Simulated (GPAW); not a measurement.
**A GW run on FeS2 (Marcasite) in GPAW, with inputs changed**

Aim: change inputs of a GW run on FeS2 (Marcasite) and see what moves.

Method: LDA and many-body steps on it, plane waves, in GPAW 26.7.0.

The database entry behind the starting cell differs from later determinations by our own check (an axis about 0.6 % short against later determinations), so it need not match the best structure at ambient conditions.

### 1. Set-up

It takes space group Pnnm (No. 58, orthorhombic). Conventional cell: a = 4.440 Å, b = 5.390 Å, c = 3.370 Å, α = 90.00°, β = 90.00°, γ = 90.00°. Nearest to Fe lie 6 S at 2.21 to 2.24 Å. Nearest to S lie 3 Fe at 2.21 to 2.24 Å and 1 S at 2.25 Å. Farther neighbours and most contacts between anions are not listed.

As a file:

```cif
data_structure
_symmetry_space_group_name_H-M 'Pnnm'
_symmetry_Int_Tables_number 58
_cell_length_a 4.4400
_cell_length_b 5.3900
_cell_length_c 3.3700
_cell_angle_alpha 90.000
_cell_angle_beta 90.000
_cell_angle_gamma 90.000
_cell_volume 80.65
loop_
_atom_site_label
_atom_site_type_symbol
_atom_site_symmetry_multiplicity
_atom_site_Wyckoff_symbol
_atom_site_fract_x
_atom_site_fract_y
_atom_site_fract_z
_atom_site_occupancy
Fe1 Fe 2 a 0.00000 0.00000 0.00000 1
S1 S 4 g 0.20300 0.37500 0.00000 1
```

The cell and positions come from the Crystallography Open Database and are kept as given unless a step says otherwise.

### 2. Base

This step: GPAW 26.7.0; G0W0 on LDA, plane waves, PAW.

G0W0 replaces the xc potential by the self-energy, built once from these orbitals. Only a window of levels is corrected, while the sums run over the empty bands that the input names.

Input file run.py:

```python
import json
import numpy as np
from gpaw.mpi import world
from gpaw.response.g0w0 import G0W0

gw = G0W0('full.gpw',
    filename='gw',
    kpts=[0, 4, 5],
    bands=(18, 22),
    ecut=65,
    nbands=95,
    integrate_gamma='WS',
    mpa={'npoles': 4, 'wrange': [0, 40], 'varpi': 20.0, 'eta0': 0.01, 'eta_rest': 1.0, 'alpha': 1})
gw.calculate()
res = {mode: {k: v for k, v in r.items() if k != 'sigma_eskwn'}
       for mode, r in gw.all_results.items()}

if world.rank == 0:
    with open('result.json', 'w') as f:
        json.dump(res, f, default=lambda x: x.tolist())
```

On the command line:

```bash
> mpirun -n 4 gpaw python run.py
```

Numbers of over 12 decimals in the logs are rounded to 6 here.

The program printed:

```text
Using integrator: PointIntegrator
FrequencyGridDescriptor(from 0.000+0.010j to 40.000+20.000j eV, 8 points)
Nonperiodic BCs:  [False False False]
Using integrator: PointIntegrator
FrequencyGridDescriptor(from 0.000+0.010j to 40.000+20.000j eV, 8 points)
Nonperiodic BCs:  [False False False]
  ___  _ _ _
 |   || | | |
 | | || | | |
 |__ ||_____|
 |___|

BZ k-points: Symmetries present (total): 4

  [... matrices ...]
16 k-points: 2 x 2 x 4 Monkhorst-Pack grid + [1/4,1/4,1/8]
12 k-points in the irreducible part of the Brillouin zone
       k-points in crystal coordinates                weights
   0:     0.00000000    0.00000000    0.00000000          1/16
   1:     0.00000000    0.00000000    0.25000000          2/16
   2:     0.00000000    0.00000000    0.50000000          1/16
   3:     0.00000000    0.50000000    0.00000000          1/16
   4:     0.00000000    0.50000000    0.25000000          2/16
   5:     0.00000000    0.50000000    0.50000000          1/16
   6:     0.50000000    0.00000000    0.00000000          1/16
   7:     0.50000000    0.00000000    0.25000000          2/16
   8:     0.50000000    0.00000000    0.50000000          1/16
   9:     0.50000000    0.50000000    0.00000000          1/16
          ...
  11:     0.50000000    0.50000000    0.50000000          1/16

Distributing spins, k-points and bands (1 x 3 x 4) over 4 processes
Number of blocks: 1

Quasi particle states:
k-points (IBZ indices): [0, 4, 5]
Band range: (18, 22)
  [... matrices ...]
Computational parameters:
Plane wave cut-off: 65 eV
Number of bands: 95
Coulomb cutoff: None
Broadening: 0.1 eV

fxc modes: GW
Kernel: RPA
Using multipole approximation:
  Number of poles: 4
  Energy range: Re(E[-1]) = 1.470 Hartree
  Imaginary range: Im(E[-1]) = 0.735 Hartree
  Imaginary shift: Im(E[1]) = 0.037 Hartree
  Imaginary Origin shift: Im(E[0])= 0.000 Hartree
Summing all q:

Calculating screened Coulomb potential
No Coulomb truncation
FrequencyGridDescriptor(from 0.000+0.010j to 40.000+20.000j eV, 8 points)
Removing empty qpoint cache files...

Calculating chi0 body with:
    Ground state adapter containing:
    Number of spins: 1
    Number of kpoints: 16
    Number of irreducible kpoints: 12
    Number of completely occupied states: 20
    Number of partially occupied states: 20
    Occupied states memory: 5.2734375 M / cpu

    Linear response parametrization:
    q_c: [0.0, 0.0, 0.0]
    Number of frequency points: 8
    Planewave cutoff: 65.0
    Number of bands: 95
    Number of planewaves: 95
    Broadening (eta): 1e-06
    comm.size: 4
    kncomm.size: 4
    blockcomm.size: 1

    Memory estimate of potentially large arrays:
        chi0_wGG: 1.101685 M / cpu
Integrating chi0 body.

Symmetries of q_c:
    Direct symmetries (Uq -> q): 4
    Indirect symmetries (TUq -> q): 0
In total 4 allowed symmetries.

  [... matrices ...]
12 groups of equivalent kpoints. 25.0% reduction.

Integral kind: response function
Integrating chi0 head and wings.

Symmetries of q_c:
    Direct symmetries (Uq -> q): 4
    Indirect symmetries (TUq -> q): 0
In total 4 allowed symmetries.

  [... matrices ...]
12 groups of equivalent kpoints. 25.0% reduction.

Integral kind: response function wings

Calculating chi0 body with:
    Ground state adapter containing:
    Number of spins: 1
    Number of kpoints: 16
    Number of irreducible kpoints: 12
    Number of completely occupied states: 20
    Number of partially occupied states: 20
    Occupied states memory: 5.2734375 M / cpu

    Linear response parametrization:
[... the further q-points ...]

Results:
f:      Occupation numbers
eps:     KS-eigenvalues [eV]
vxc:     KS vxc [eV]
exx:     Exact exchange [eV]
sigma:   Self-energies [eV]
dsigma:  Self-energy derivatives
Z:       Renormalization factors
qp:      QP-energies [eV]

k-point 0 (0): (0.000, 0.000, 0.000)                GW
band       f     eps     vxc     exx   sigma  dsigma       Z      qp
                                                                   GW
  18   1.000   8.589 -29.479 -33.475   5.163  -0.500   0.667   9.367
  19   1.000   8.831 -28.649 -30.524   3.171  -0.460   0.685   9.719
  20   0.000  10.541 -16.007 -11.870  -3.077  -0.298   0.770  11.358
  21   0.000  10.759 -30.646 -25.785  -3.109  -0.454   0.688  11.964

k-point 1 (4): (0.000, 0.500, 0.250)                GW
band       f     eps     vxc     exx   sigma  dsigma       Z      qp
                                                                   GW
  18   1.000   9.371 -28.470 -33.068   5.508  -0.466   0.682   9.991
  19   1.000   9.371 -28.470 -33.068   5.510  -0.466   0.682   9.993
[...]
k-point 2 (5): (0.000, 0.500, 0.500)                GW
band       f     eps     vxc     exx   sigma  dsigma       Z      qp
                                                                   GW
[...]
19   1.000   9.027 -30.259 -35.777   6.534  -0.515   0.660   9.697
  20   0.000  10.141 -30.792 -24.912  -3.901  -0.452   0.689  11.504
  21   0.000  10.141 -30.792 -24.912  -3.896  -0.452   0.689  11.507
```

It took 24 s on 4 MPI ranks of Arm Neoverse V2, shared host; peak memory 1.2 GiB; 94 s of CPU time.

Numbers from this step:

* G0W0 gap on the points computed: 1.365 eV
* least direct G0W0 gap on the computed points: 1.639 eV
* Z at the valence top: 0.6820
* Z at the conduction bottom: 0.7703
* starting gap on the mesh: 0.7702 eV
* k of the valence top: 0, 0.5, 0.25
* k of the conduction bottom: 0, 0, 0

The gap on the mesh goes from 0.77 eV to 1.37 eV, a correction of +0.60 eV.

### 3. Number of poles

run.py, as its differences from that of step 2:

```diff
@@ -12,3 +12,3 @@
     integrate_gamma='WS',
-    mpa={'npoles': 4, 'wrange': [0, 40], 'varpi': 20.0, 'eta0': 0.01, 'eta_rest': 1.0, 'alpha': 1})
+    mpa={'npoles': 2, 'wrange': [0, 30], 'varpi': 20.0, 'eta0': 0.01, 'eta_rest': 1.0, 'alpha': 1})
 gw.calculate()
```

On the command line:

```bash
> mpirun -n 4 gpaw python run.py
```

The program printed:

```text
Using integrator: PointIntegrator
FrequencyGridDescriptor(from 0.000+0.010j to 30.000+20.000j eV, 4 points)
Nonperiodic BCs:  [False False False]
Using integrator: PointIntegrator
FrequencyGridDescriptor(from 0.000+0.010j to 30.000+20.000j eV, 4 points)
Nonperiodic BCs:  [False False False]
  ___  _ _ _
 |   || | | |
 | | || | | |
 |__ ||_____|
 |___|

BZ k-points: Symmetries present (total): 4

  [... matrices ...]
16 k-points: 2 x 2 x 4 Monkhorst-Pack grid + [1/4,1/4,1/8]
12 k-points in the irreducible part of the Brillouin zone
       k-points in crystal coordinates                weights
   0:     0.00000000    0.00000000    0.00000000          1/16
   1:     0.00000000    0.00000000    0.25000000          2/16
   2:     0.00000000    0.00000000    0.50000000          1/16
[...]
9:     0.50000000    0.50000000    0.00000000          1/16
          ...
  11:     0.50000000    0.50000000    0.50000000          1/16

Distributing spins, k-points and bands (1 x 3 x 4) over 4 processes
Number of blocks: 1

Quasi particle states:
k-points (IBZ indices): [0, 4, 5]
Band range: (18, 22)
  [... matrices ...]
Computational parameters:
Plane wave cut-off: 65 eV
Number of bands: 95
Coulomb cutoff: None
Broadening: 0.1 eV

fxc modes: GW
Kernel: RPA
Using multipole approximation:
  Number of poles: 2
  Energy range: Re(E[-1]) = 1.102 Hartree
  Imaginary range: Im(E[-1]) = 0.735 Hartree
  Imaginary shift: Im(E[1]) = 0.037 Hartree
  Imaginary Origin shift: Im(E[0])= 0.000 Hartree
Summing all q:

Calculating screened Coulomb potential
No Coulomb truncation
FrequencyGridDescriptor(from 0.000+0.010j to 30.000+20.000j eV, 4 points)
Removing empty qpoint cache files...

Calculating chi0 body with:
    Ground state adapter containing:
    Number of spins: 1
[...]
chi0_wGG: 0.550842 M / cpu
Integrating chi0 body.

Symmetries of q_c:
    Direct symmetries (Uq -> q): 4
    Indirect symmetries (TUq -> q): 0
In total 4 allowed symmetries.

  [... matrices ...]
12 groups of equivalent kpoints. 25.0% reduction.

Integral kind: response function
Integrating chi0 head and wings.

Symmetries of q_c:
    Direct symmetries (Uq -> q): 4
    Indirect symmetries (TUq -> q): 0
In total 4 allowed symmetries.

  [... matrices ...]
12 groups of equivalent kpoints. 25.0% reduction.

Integral kind: response function wings

Calculating chi0 body with:
    Ground state adapter containing:
    Number of spins: 1
    Number of kpoints: 16
    Number of irreducible kpoints: 12
    Number of completely occupied states: 20
    Number of partially occupied states: 20
    Occupied states memory: 5.2734375 M / cpu

    Linear response parametrization:
[... the further q-points ...]

Results:
f:      Occupation numbers
eps:     KS-eigenvalues [eV]
vxc:     KS vxc [eV]
exx:     Exact exchange [eV]
sigma:   Self-energies [eV]
dsigma:  Self-energy derivatives
Z:       Renormalization factors
qp:      QP-energies [eV]

k-point 0 (0): (0.000, 0.000, 0.000)                GW
band       f     eps     vxc     exx   sigma  dsigma       Z      qp
                                                                   GW
  18   1.000   8.589 -29.479 -33.475   5.158  -0.456   0.687   9.387
  19   1.000   8.831 -28.649 -30.524   3.165  -0.427   0.701   9.736
  20   0.000  10.541 -16.007 -11.870  -3.085  -0.276   0.783  11.366
[...]
k-point 1 (4): (0.000, 0.500, 0.250)                GW
band       f     eps     vxc     exx   sigma  dsigma       Z      qp
                                                                   GW
[...]
k-point 2 (5): (0.000, 0.500, 0.500)                GW
band       f     eps     vxc     exx   sigma  dsigma       Z      qp
                                                                   GW
[...]
20   0.000  10.141 -30.792 -24.912  -3.905  -0.425   0.702  11.527
  21   0.000  10.141 -30.792 -24.912  -3.900  -0.425   0.702  11.530
```

Wall time 20 s (4 MPI ranks); peak memory 1.2 GiB.

Numbers from this step:

```yaml
g0w0_gap_on_the_points_computed: 1.350 eV
least_direct_g0w0_gap_on_the_computed_points: 1.630 eV
z_at_the_valence_top: 0.6994
z_at_the_conduction_bottom: 0.7835
starting_gap_on_the_mesh: 0.7702 eV
k_of_the_valence_top: 0, 0.5, 0.25
k_of_the_conduction_bottom: 0, 0, 0
```

Against G0W0 in GPAW (2×2×4 mesh, 95 bands, screening to 65 eV, multipole), the gap moves by −0.015 eV.

### 4. The runs together

Times are wall times on 4 MPI ranks of Arm Neoverse V2, shared host, good to a factor of about two.

```
            run   mesh  bands  screening cutoff (eV)  DFT gap (eV)  gap on the mesh (eV)  direct (eV)  time
           base  2×2×4     95                     65         0.770                 1.365        1.639  24 s
number of poles  2×2×4     95                     65         0.770                 1.350        1.630  20 s
```

### 5. Summary of results

| Quantity | Value |
| --- | --- |
| base | 1.365 eV |
| number of poles | 1.350 eV |
| known limits | not at the basis limit; no spin polarisation; d states lean on the start; coarse k mesh |

**Reading.** Number of poles: −0.015 eV against base. Bands and cutoff are finite, so the gap is not at the basis limit. The miss can reach some tenths of an eV and take either sign; the mesh is an error of its own. These stock PAW sets were not made for GW. In the G0W0 runs levels were corrected at 3 k points alone, so a gap called «on the mesh» is the least over those, and an edge elsewhere would be missed. The 2×2×4 mesh is coarse for this cell, which bears on the long-range parts of exchange and screening. The runs have no spin polarisation. For a closed low-spin shell that is the natural state; where a d or f shell is open it is a constraint, and the gap is then not the crystal's own. With d states at the gap, one-shot GW leans hard on its start.

[Paths, hosts, dates, memory and timing lines, banners, echoed tables and standing remarks are left out of the program output.]

[Logs are printed without paths, hosts, clocks, repeated set-up lines and the standing remarks that a program may print on its own settings, such as how far it seeks lower states.]

[Runs of the session that timed out or met a known fault of the program may be left out.]

[Hosts, paths, dates, database ids (printed as entryN), source tags and the programs' standing remarks are cut or masked in the printed files.]
